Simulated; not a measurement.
# CdSe (P6_3mc): H_Se, q = +1

Aim: the structure, spin and electronic states of H_Se in CdSe (P6_3mc) with charge +1. The model is a cell of 72 host atoms with 1 Se taken out and 1 H put in.

Method: plane-wave PAW DFT, r2SCAN; relaxation and single points of a defect supercell at fixed charge in a uniform background.

## (1) The starting structure

The cell holds 72 atoms: 36 Cd, 35 Se and 1 H. Its edges and angles: a = 13.023 Å, b = 13.023 Å, c = 14.159 Å, α = 90.0°, β = 90.0°, γ = 120.0°. It derives from CdSe (space group P6_3mc). Nearest the centre at fractional (0.556, 0.444, 0.438): H36 at 0.00 Å, Cd29 at 2.66 Å, Cd61 at 2.66 Å, Cd37 at 2.66 Å, Cd34 at 2.66 Å, Se27 at 4.34 Å, Se31 at 4.34 Å, Se59 at 4.34 Å. The cell carries charge +1.

Screening for the image-charge correction: ε∞ = (8.02, 8.02, 8.09), ε0 = (11.43, 11.43, 12.09), computed on the host (DFPT, PBEsol, on the r2SCAN cell), and a cell off the functional's own equilibrium shifts the ionic part.

The cell's shortest repeat is 13.0 Å.

## (2) Geometry, r2SCAN

Random displacements of about 0.05 Å break the site symmetry at the start, so that the relaxation can reach a distorted minimum if there is one. Forces are taken at one point at (¼, ¼, ¼). The cell holds 1 electron fewer than the neutral one, with a uniform background that keeps it neutral on the whole.

qp1.relax/input.yaml reads:

```yaml
crystal:
  lattice:
    - [13.02269577, 0.0, 0.0]
    - [-6.51134789, 11.27798537, 0.0]
    - [0.0, 0.0, 14.15932736]
  atoms:
    - { symbol: Cd, position: [0.11111111, 0.22222222, 2.861e-05] }
    - { symbol: Cd, position: [0.22222222, 0.11111111, 0.25002861] }
    - { symbol: Se, position: [0.11111111, 0.22222222, 0.18797139] }
    - { symbol: Se, position: [0.22222222, 0.11111111, 0.43797139] }
    - { symbol: Cd, position: [0.11111111, 0.22222222, 0.50002861] }
    - { symbol: Cd, position: [0.22222222, 0.11111111, 0.75002861] }
    - { symbol: Se, position: [0.11111111, 0.22222222, 0.68797139] }
    - { symbol: Se, position: [0.22222222, 0.11111111, 0.93797139] }
    - { symbol: Cd, position: [0.11111111, 0.55555556, 2.861e-05] }
    - { symbol: Cd, position: [0.22222222, 0.44444444, 0.25002861] }
    - { symbol: Se, position: [0.11111111, 0.55555556, 0.18797139] }
    - { symbol: Se, position: [0.22222222, 0.44444444, 0.43797139] }
    - { symbol: Cd, position: [0.11111111, 0.55555556, 0.50002861] }
    - { symbol: Cd, position: [0.22222222, 0.44444444, 0.75002861] }
    - { symbol: Se, position: [0.11111111, 0.55555556, 0.68797139] }
    - { symbol: Se, position: [0.22222222, 0.44444444, 0.93797139] }
    - { symbol: Cd, position: [0.11111111, 0.88888889, 2.861e-05] }
    - { symbol: Cd, position: [0.22222222, 0.77777778, 0.25002861] }
    - { symbol: Se, position: [0.11111111, 0.88888889, 0.18797139] }
    - { symbol: Se, position: [0.22222222, 0.77777778, 0.43797139] }
    - { symbol: Cd, position: [0.11111111, 0.88888889, 0.50002861] }
    - { symbol: Cd, position: [0.22222222, 0.77777778, 0.75002861] }
    - { symbol: Se, position: [0.11111111, 0.88888889, 0.68797139] }
    - { symbol: Se, position: [0.22222222, 0.77777778, 0.93797139] }
    - { symbol: Cd, position: [0.44444444, 0.22222222, 2.861e-05] }
    - { symbol: Cd, position: [0.55555556, 0.11111111, 0.25002861] }
    - { symbol: Se, position: [0.44444444, 0.22222222, 0.18797139] }
    - { symbol: Se, position: [0.55555556, 0.11111111, 0.43797139] }
    - { symbol: Cd, position: [0.44444444, 0.22222222, 0.50002861] }
    - { symbol: Cd, position: [0.55555556, 0.11111111, 0.75002861] }
    - { symbol: Se, position: [0.44444444, 0.22222222, 0.68797139] }
    - { symbol: Se, position: [0.55555556, 0.11111111, 0.93797139] }
    - { symbol: Cd, position: [0.44444444, 0.55555556, 2.861e-05] }
    - { symbol: Cd, position: [0.55555556, 0.44444444, 0.25002861] }
    - { symbol: Se, position: [0.44444444, 0.55555556, 0.18797139] }
    - { symbol: H, position: [0.55555556, 0.44444444, 0.43797139] }
    - { symbol: Cd, position: [0.44444444, 0.55555556, 0.50002861] }
    - { symbol: Cd, position: [0.55555556, 0.44444444, 0.75002861] }
    - { symbol: Se, position: [0.44444444, 0.55555556, 0.68797139] }
    - { symbol: Se, position: [0.55555556, 0.44444444, 0.93797139] }
    - { symbol: Cd, position: [0.44444444, 0.88888889, 2.861e-05] }
    - { symbol: Cd, position: [0.55555556, 0.77777778, 0.25002861] }
    - { symbol: Se, position: [0.44444444, 0.88888889, 0.18797139] }
    - { symbol: Se, position: [0.55555556, 0.77777778, 0.43797139] }
    - { symbol: Cd, position: [0.44444444, 0.88888889, 0.50002861] }
    - { symbol: Cd, position: [0.55555556, 0.77777778, 0.75002861] }
    - { symbol: Se, position: [0.44444444, 0.88888889, 0.68797139] }
    - { symbol: Se, position: [0.55555556, 0.77777778, 0.93797139] }
    - { symbol: Cd, position: [0.77777778, 0.22222222, 2.861e-05] }
    - { symbol: Cd, position: [0.88888889, 0.11111111, 0.25002861] }
    - { symbol: Se, position: [0.77777778, 0.22222222, 0.18797139] }
    - { symbol: Se, position: [0.88888889, 0.11111111, 0.43797139] }
    - { symbol: Cd, position: [0.77777778, 0.22222222, 0.50002861] }
    - { symbol: Cd, position: [0.88888889, 0.11111111, 0.75002861] }
    - { symbol: Se, position: [0.77777778, 0.22222222, 0.68797139] }
    - { symbol: Se, position: [0.88888889, 0.11111111, 0.93797139] }
    - { symbol: Cd, position: [0.77777778, 0.55555556, 2.861e-05] }
    - { symbol: Cd, position: [0.88888889, 0.44444444, 0.25002861] }
    - { symbol: Se, position: [0.77777778, 0.55555556, 0.18797139] }
    - { symbol: Se, position: [0.88888889, 0.44444444, 0.43797139] }
    - { symbol: Cd, position: [0.77777778, 0.55555556, 0.50002861] }
    - { symbol: Cd, position: [0.88888889, 0.44444444, 0.75002861] }
    - { symbol: Se, position: [0.77777778, 0.55555556, 0.68797139] }
    - { symbol: Se, position: [0.88888889, 0.44444444, 0.93797139] }
    - { symbol: Cd, position: [0.77777778, 0.88888889, 2.861e-05] }
    - { symbol: Cd, position: [0.88888889, 0.77777778, 0.25002861] }
    - { symbol: Se, position: [0.77777778, 0.88888889, 0.18797139] }
    - { symbol: Se, position: [0.88888889, 0.77777778, 0.43797139] }
    - { symbol: Cd, position: [0.77777778, 0.88888889, 0.50002861] }
    - { symbol: Cd, position: [0.88888889, 0.77777778, 0.75002861] }
    - { symbol: Se, position: [0.77777778, 0.88888889, 0.68797139] }
    - { symbol: Se, position: [0.88888889, 0.77777778, 0.93797139] }
  host:
    repeats: [3, 3, 2]
    atoms:
      - { symbol: Cd, position: [0.33333333, 0.66666667, 5.722e-05] }
      - { symbol: Cd, position: [0.66666667, 0.33333333, 0.50005722] }
      - { symbol: Se, position: [0.33333333, 0.66666667, 0.37594278] }
      - { symbol: Se, position: [0.66666667, 0.33333333, 0.87594278] }
total_charge: 1
basis:
  ecutwfc: 500
  xc_grid: 2
hamiltonian:
  xc: r2scan
  pseudopotentials: { kind: paw, paw: { folder: soft_1 } }
kpoints:
  mp_grid: { grid: [1, 1, 1], shift: [0.25, 0.25, 0.25] }
scf:
  occupations: { method: fixed }
  max_iter: 60
output:
  forces: true
  charged_corrections:
    epsilon: [8.02, 8.02, 8.09]
    static_epsilon: [11.43, 11.43, 12.09]
    defect_position: [0.555556, 0.444444, 0.437971]
relax:
  f_tol: 0.02
  max_steps: 80
  random_displacement: { amplitude: 0.05, seed: 818 }
checkpoint:
  write: "../qp1.relax.run"
  compress: false
  write_wavefunctions: true
  write_every: 100000
```

Started as:

```console
$ dft run input.yaml --threads 5 --pin off --max-ram 37683MiB --backend cuda --events-out ev --progress --plain --runs-dir out
```

Numbers of over 12 decimals in the logs are rounded to 6 here.

Log:

```text
[... repeated set-up lines and file paths are left out, and long positions are rounded to six places ...]
Engine: dft, x86_64-unknown-linux-gnu
Pseudopotentials: kind: paw
Pseudopotential: Cd, paw, valence charge 20, recommended cutoff 500 eV (meta_gga), soft_1/Cd.paw
Pseudopotential: Se, paw, valence charge 16, recommended cutoff 500 eV (meta_gga), soft_1/Se.paw
Pseudopotential: H, paw, valence charge 1, recommended cutoff 500 eV (meta_gga), soft_1/H.paw
Functional definition: r2SCAN
  parameter k0 = 0.174
  parameter k1 = 0.065
  parameter a1 = 4.9479
  exchange = r2scan_x(k0 = k0, k1 = k1, a1 = a1)
  correlation = r2scan_c
device memory: the entry about to start is reckoned to put 10.9 GiB on a device that reports 78.6 GiB free
GPU FFT provider: cuFFT
GPU libraries: cuBLAS 13.8.2, cuFFT 12.4.0, cuSOLVER 12.3.4
Crystal: 72 atoms, lattice volume = 2079.577 Å³
Basis set: ecut = 500 eV, 52785 PW (Γ), exchange–correlation on 192×192×216 points (8 copies of the dense FFT grid, shifted against one another)
Bands: 768, of which v1, the nominal top of the filled ones, is band 640 counted from 1 (639 counted from 0)
Symmetry: 1 space group operations
k-points: 1
Non-local potential: Cd, projectors of the file, l = 0: 3, l = 1: 2, l = 2: 2, l = 3: 1
Non-local potential: Se, projectors of the file, l = 0: 2, l = 1: 2, l = 2: 3, l = 3: 1
Non-local potential: H, projectors of the file, l = 0: 2, l = 1: 1
PAW form: soft (Blöchl's): semilocal exchange-correlation on the pseudo side does not see the compensation charge
PAW frozen core: Cd, regenerated for the run's functional (the file was generated under x = pbe(κ = 0.804, μ = 0.219515), c = pbe(β = 0.066725))
PAW frozen core: Se, regenerated for the run's functional (the file was generated under x = pbe(κ = 0.804, μ = 0.219515), c = pbe(β = 0.066725))
PAW one-centre angular grid: Cd, 590 points (default); XC on 160 Gauss nodes
PAW one-centre angular grid: Se, 590 points (default); XC on 160 Gauss nodes
PAW one-centre angular grid: H, 302 points (default); XC on 160 Gauss nodes
Initial density: superposition of atomic densities (chi_scale 0.1, normalization cell), built separately for each of the 2 bonded fragments (scf.initial_density.interfragment_charge_transfer: auto; true builds it for the cell as a whole; [...]
Initial wavefunctions: pseudopotential atomic-orbital guess
GPU buffer pool allocated for 995328 grid points (all kernels)
GPU transforms: local potential and band sums: pruned to the plane-wave sphere, on 96×96×108
Functional: x = r2scan, c = r2scan; τ floored in thin density (d = 2e-4 eV/Å³)
SCF iter   1: F=—  HF=-489482.684073 eV  |F-HF|=—  |Δ(HF+E_count)|=         —  Δρ=5.24e-2  dr2=5.46e1  dr2_τ=9.81e-2  ethr=3.10e-3  ⟨swp⟩=5.0  Hψ=2100  notcnv=0  defer=125
preconditioner: auto → Resta (q_TF=auto, 2.516 Å⁻¹)  ε∞=3.5  [insulator: Δε(μ)=1.587 eV  Ē_g=13.146 eV  n_scr=562 (ndim 8)  ℏωp=20.6 eV  f_vac=0.175  ε∞_Penn≈3.5]
SCF iter   2: F=—  HF=-489467.546036 eV  |F-HF|=—  |Δ(HF+E_count)|=    1.51e1  Δρ=1.98e-2  dr2=5.86e0  dr2_τ=5.53e-1  ethr=3.10e-3  ⟨swp⟩=3.0  Hψ=1147  notcnv=0  defer=125
SCF iter   3: F=—  HF=-489466.985584 eV  |F-HF|=—  |Δ(HF+E_count)|=   5.60e-1  Δρ=8.21e-3  dr2=9.40e-1  dr2_τ=1.29e-2  ethr=4.58e-4  ⟨swp⟩=3.0  Hψ=1497  notcnv=0  defer=125
SCF iter   4: F=—  HF=-489467.071894 eV  |F-HF|=—  |Δ(HF+E_count)|=   8.63e-2  Δρ=1.21e-3  dr2=5.38e-2  dr2_τ=1.03e-3  ethr=7.35e-5  ⟨swp⟩=2.0  Hψ=1116  notcnv=0  defer=125
SCF iter   5: F=—  HF=-489467.084269 eV  |F-HF|=—  |Δ(HF+E_count)|=   1.24e-2  Δρ=5.70e-4  dr2=7.02e-3  dr2_τ=3.25e-4  ethr=4.20e-6  ⟨swp⟩=3.0  Hψ=1143  notcnv=0  defer=126
SCF iter   6: F=—  HF=-489467.090924 eV  |F-HF|=—  |Δ(HF+E_count)|=   6.66e-3  Δρ=2.08e-4  dr2=1.16e-3  dr2_τ=3.36e-5  ethr=5.49e-7  ⟨swp⟩=2.0  Hψ=1261  notcnv=0  defer=126
SCF iter   7: F=—  HF=-489467.091701 eV  |F-HF|=—  |Δ(HF+E_count)|=   7.77e-4  Δρ=4.55e-5  dr2=5.93e-5  dr2_τ=1.70e-6  ethr=9.06e-8  ⟨swp⟩=2.0  Hψ=967  notcnv=0  defer=126
SCF iter   8: F=—  HF=-489467.091728 eV  |F-HF|=—  |Δ(HF+E_count)|=   2.72e-5  Δρ=1.97e-5  dr2=1.14e-5  dr2_τ=2.96e-7  ethr=7.81e-10  ⟨swp⟩=4.0  Hψ=2545  notcnv=0
SCF iter   9: F=-489467.091729 eV  HF=-489467.091729 eV  |F-HF|=4.29e-7  |Δ(HF+E_count)|=   1.67e-7  Δρ=5.53e-6  dr2=8.71e-7  dr2_τ=3.70e-8  ethr=7.81e-10  ⟨swp⟩=3.0  Hψ=2020  notcnv=0
SCF 1 converged in 9 iterations: F = -489467.091729 eV  dr2 = 8.71e-7
  greatest PAW one-centre occupation: 1.002 electrons in one spin orbital (limit 2), on the Cd atom at site 52 (counted from 0), in its partial waves of l = 0
relax step   1: F+E_penalty+E_count = -489467.09172906 eV  Δ(F+E_penalty+E_count) = +0.000e0 eV  max|allowed force component| = 6.542e-1 eV/Å  Δτ_max = 0.0000 Å  (9 SCF iters, dr2 threshold 1.00e-5 eV, accepted)
[... the SCF cycles and remarks between the steps are left out from here to the last step ...]
relax step   2: F+E_penalty+E_count = -489467.51264049 eV  Δ(F+E_penalty+E_count) = -4.209e-1 eV  max|allowed force component| = 7.334e-1 eV/Å  Δτ_max = 0.1914 Å  (7 SCF iters, dr2 threshold 2.67e-5 eV, accepted)
relax step   3: F+E_penalty+E_count = -489467.82520873 eV  Δ(F+E_penalty+E_count) = -3.126e-1 eV  max|allowed force component| = 3.564e-1 eV/Å  Δτ_max = 0.1744 Å  (7 SCF iters, dr2 threshold 3.36e-5 eV, accepted)
relax step   4: F+E_penalty+E_count = -489468.02029662 eV  Δ(F+E_penalty+E_count) = -1.951e-1 eV  max|allowed force component| = 2.974e-1 eV/Å  Δτ_max = 0.1991 Å  (6 SCF iters, dr2 threshold 3.00e-5 eV, accepted)
relax step   5: F+E_penalty+E_count = -489468.16970909 eV  Δ(F+E_penalty+E_count) = -1.494e-1 eV  max|allowed force component| = 3.089e-1 eV/Å  Δτ_max = 0.1963 Å  (6 SCF iters, dr2 threshold 2.09e-5 eV, accepted)
relax step   6: F+E_penalty+E_count = -489468.28202264 eV  Δ(F+E_penalty+E_count) = -1.123e-1 eV  max|allowed force component| = 1.699e-1 eV/Å  Δτ_max = 0.2000 Å  (6 SCF iters, dr2 threshold 6.65e-5 eV, accepted)
relax step   7: F+E_penalty+E_count = -489468.32470109 eV  Δ(F+E_penalty+E_count) = -4.268e-2 eV  max|allowed force component| = 8.636e-2 eV/Å  Δτ_max = 0.2000 Å  (7 SCF iters, dr2 threshold 8.73e-6 eV, accepted)
relax step   8: F+E_penalty+E_count = -489468.33032181 eV  Δ(F+E_penalty+E_count) = -5.621e-3 eV  max|allowed force component| = 6.101e-2 eV/Å  Δτ_max = 0.0782 Å  (7 SCF iters, dr2 threshold 1.93e-6 eV, accepted)
relax step   9: F+E_penalty+E_count = -489468.33445347 eV  Δ(F+E_penalty+E_count) = -4.132e-3 eV  max|allowed force component| = 3.136e-2 eV/Å  Δτ_max = 0.0433 Å  (8 SCF iters, dr2 threshold 9.62e-7 eV, accepted)
SCF iter   1: F=—  HF=-489468.262504 eV  |F-HF|=—  |Δ(HF+E_count)|=         —  Δρ=5.64e-4  dr2=6.56e-3  dr2_τ=8.28e-2  ethr=5.60e-6  ⟨swp⟩=5.0  Hψ=1797  notcnv=0  defer=126
SCF iter   2: F=—  HF=-489468.306217 eV  |F-HF|=—  |Δ(HF+E_count)|=   4.37e-2  Δρ=2.30e-4  dr2=5.27e-4  dr2_τ=8.44e-5  ethr=5.12e-7  ⟨swp⟩=3.0  Hψ=1604  notcnv=0  defer=126
SCF iter   3: F=—  HF=-489468.307394 eV  |F-HF|=—  |Δ(HF+E_count)|=   1.18e-3  Δρ=1.06e-4  dr2=1.33e-4  dr2_τ=1.39e-5  ethr=4.11e-8  ⟨swp⟩=2.0  Hψ=1282  notcnv=0  defer=126
SCF iter   4: F=—  HF=-489468.335185 eV  |F-HF|=—  |Δ(HF+E_count)|=   2.78e-2  Δρ=5.04e-5  dr2=4.42e-5  dr2_τ=1.96e-6  ethr=1.04e-8  ⟨swp⟩=2.0  Hψ=1282  notcnv=0  defer=124
SCF iter   5: F=—  HF=-489468.335195 eV  |F-HF|=—  |Δ(HF+E_count)|=   9.87e-6  Δρ=1.87e-5  dr2=8.99e-6  dr2_τ=1.28e-7  ethr=3.45e-9  ⟨swp⟩=2.0  Hψ=1282  notcnv=0  defer=124
SCF iter   6: F=—  HF=-489468.335195 eV  |F-HF|=—  |Δ(HF+E_count)|=   8.67e-8  Δρ=9.09e-6  dr2=2.29e-6  dr2_τ=8.44e-9  ethr=7.02e-10  ⟨swp⟩=2.0  Hψ=1282  notcnv=0  defer=124
SCF iter   7: F=—  HF=-489468.335195 eV  |F-HF|=—  |Δ(HF+E_count)|=   1.87e-7  Δρ=3.16e-6  dr2=2.47e-7  dr2_τ=2.78e-9  ethr=1.79e-10  ⟨swp⟩=2.0  Hψ=1282  notcnv=0  defer=124
SCF iter   8: F=-489468.335195 eV  HF=-489468.335195 eV  |F-HF|=4.60e-9  |Δ(HF+E_count)|=   2.19e-8  Δρ=6.27e-7  dr2=7.82e-9  dr2_τ=2.85e-10  ethr=7.81e-12  ⟨swp⟩=4.0  Hψ=2375  notcnv=0
SCF 10 converged in 8 iterations: F = -489468.335195 eV  dr2 = 7.82e-9
relax step  10: F+E_penalty+E_count = -489468.33519456 eV  Δ(F+E_penalty+E_count) = -7.411e-4 eV  max|allowed force component| = 9.232e-3 eV/Å  Δτ_max = 0.0140 Å  (8 SCF iters, accepted)
NSCF: frozen V_eff on 1 k-points
the band table was solved once a step of the walk had ended and its energy, with any forces and stress, was formed, with the checks that follow a solve (3069 applications of the Hamiltonian). They found nothing against the state; [...]
iter 1 solved again at ethr=1.00e-12 eV; its pass at ethr=3.10e-3 eV (dr2=8.02e-9 eV) is discarded
SCF iter   1: F=—  HF=-489468.335194 eV  |F-HF|=—  |Δ(HF+E_count)|=         —  Δρ=6.23e-7  dr2=7.72e-9  dr2_τ=2.83e-10  ethr=1.00e-12  ⟨swp⟩=2.0  Hψ=2773  notcnv=0
SCF iter   2: F=-489468.335194 eV  HF=-489468.335194 eV  |F-HF|=4.07e-10  |Δ(HF+E_count)|=   1.16e-9  Δρ=2.43e-7  dr2=1.74e-9  dr2_τ=7.03e-11  ethr=1.00e-12  ⟨swp⟩=3.0  Hψ=1945  notcnv=0
SCF 11 converged in 2 iterations: F = -489468.335194 eV  dr2 = 1.74e-9
NSCF: frozen V_eff on 1 k-points
the band table was solved once a step of the walk had ended and its energy, with any forces and stress, was formed, with the checks that follow a solve (2361 applications of the Hamiltonian). They found nothing against the state; [...]
SCF converged after 2 iterations
Free energy (F): -489468.335194 eV
Harris-Foulkes:  -489468.335194 eV  (|F-HF|=4.07e-10)
Internal energy: -489468.335194 eV  (E = F + TS)
E sigma→0 (E₀):  -489468.335194 eV
Fermi energy:    6.289157 eV
--- Per-component energies (eV) ---
  E_band       = -33819.407516
  E_kinetic    = 19740.702169
  E_local      = -241358.053984  (includes V_loc(G=0)·N_el)
  E_nonlocal   = -8016.550126
  E_hartree    = 117091.339726
  E_xc         = -8171.000501
  E_vxc        = -11190.204390  (∫ρ·V_xc dr)
  E_paw        = -223357.220058  (= ΣΔE_a)
  E_vpaw       = -27882.490703  (= ΣTr[D̂ρ^β])
  E_aug_tail   = 0.000118  (compensation charges beyond the density's cutoff)
  E_vtau       = 704.510349  (kinetic-family band-sum trace: ∫τ·v_τ [+ j·A + Jᵃ·Aᵃ] dr)
  E_ewald      = -145315.454405
  E_core_change = -82.098131  (= ΣΔE_core)
  E_smearing   = -0.000000  (= −TS)
  E_closure    = 0.000000  (closes the sum)
  E_deformation_potential = 12.400730  (in the stress; not in F)
  Σ components = -489468.335194   (vs F -489468.335194, Δ=0.00e0)
--- Forces (eV/Å), atoms counted from 1 ---
  atom   1  Cd     0.00142220    -0.00047175     0.00107491
  atom   2  Cd     0.00415224     0.00147097    -0.00215527
  [... 24 atoms left out ...]
  atom  27  Se    -0.00556133    -0.00287637    -0.00679497
  [... 1 atom left out ...]
  atom  29  Cd    -0.00283004     0.00079772    -0.00404585
  [... 1 atom left out ...]
  atom  31  Se     0.00122889    -0.00610182     0.00765597
  [... 2 atoms left out ...]
  atom  34  Cd     0.00445318    -0.00101908     0.00390135
  [... 1 atom left out ...]
  atom  36  H     -0.00075093     0.00027659     0.00063322
  atom  37  Cd     0.00665778    -0.00396620     0.00545652
  [... 1 atom left out ...]
  atom  39  Se    -0.00418050     0.00228391     0.00089258
  [... 19 atoms left out ...]
  atom  59  Se    -0.00087602     0.00484951    -0.00696105
  [... 1 atom left out ...]
  atom  61  Cd    -0.00214589     0.00220066    -0.00428411
  [... 1 atom left out ...]
  atom  63  Se     0.00573562     0.00212218     0.00791655
  [... 9 atoms left out ...]
  max |Σ_I F_I| component: 5.06e-4 eV/Å
--- Charged-cell corrections in eV (Makov–Payne, q = +1.000 e, ε = [11.430, 11.430, 12.090]) ---
  F (periodic)     = -489468.335194  (uncorrected; the corrections below are reported, never added to it)
  E_corr1          = +0.137775  (monopole, q²α_M/2ε̄L, of the cell on which ε is isotropic)
  F Makov-Payne    = -489468.197419  (F + E_corr1; no measured alignment; for a localised charge, not one spread in a band: unchecked)
  no potential alignment in this run, which stands beside a crystal: run the host's input off dft write-host-input, and read the two finished runs by dft place-levels (neither reads a slab, a wire or a sheet, whose cell leaves a vacuum)
--- Band table (eV) ---
  k-point 0: bands = ["-98.3048", "-98.3040", "-98.0216", "-98.0066", [... 760 left out ...] "14.8414", "14.8538", "14.8916", "14.9422"]
--- Relaxed structure (10 steps of the walk, 10 accepted, 0 SCFs on fresh bases) ---
  F+E_penalty+E_count = -489468.33519456 eV   max|allowed force component| = 9.232e-3 eV/Å
  atoms:
    - { symbol: Cd, position: [0.110464, 0.224201, -0.002011] }
    - { symbol: Cd, position: [0.223185, 0.111504, 0.244325] }
    [... 24 atoms left out ...]
    - { symbol: Se, position: [0.449060, 0.235722, 0.195960] }
    [... 1 atom left out ...]
    - { symbol: Cd, position: [0.417712, 0.167335, 0.514573] }
    [... 1 atom left out ...]
    - { symbol: Se, position: [0.445052, 0.219585, 0.692154] }
    [... 2 atoms left out ...]
    - { symbol: Cd, position: [0.544526, 0.454337, 0.271402] }
    [... 1 atom left out ...]
    - { symbol: H, position: [0.525977, 0.473237, 0.404424] }
    - { symbol: Cd, position: [0.453859, 0.545578, 0.477879] }
    [... 1 atom left out ...]
    - { symbol: Se, position: [0.447427, 0.551831, 0.670866] }
    [... 19 atoms left out ...]
    - { symbol: Se, position: [0.763332, 0.549958, 0.196227] }
    [... 1 atom left out ...]
    - { symbol: Cd, position: [0.832139, 0.581589, 0.514679] }
    [... 1 atom left out ...]
    - { symbol: Se, position: [0.779695, 0.554213, 0.692242] }
    [... 9 atoms left out ...]
```

It took 28 s on 1 × NVIDIA H100 80GB HBM3 with 5 threads of AMD EPYC 7R13 (Zen 3), shared host; peak memory 4.1 GiB; 41 s of CPU time.

[end of part 1 of 2]

[Logs are printed without paths, hosts, clocks, repeated set-up lines and the standing remarks that a program may print on its own settings, such as how far it seeks lower states.]

[Hosts, paths, dates, database ids (printed as entryN), source tags and the programs' standing remarks are cut or masked in the printed files.]

[A defect's name tells the site on which it was built; relaxed atoms can leave that site.]

[For some hosts the program warned that the k-mesh of the response run may be too coarse for force constants and the static dielectric constant; such warnings are not shown here.]
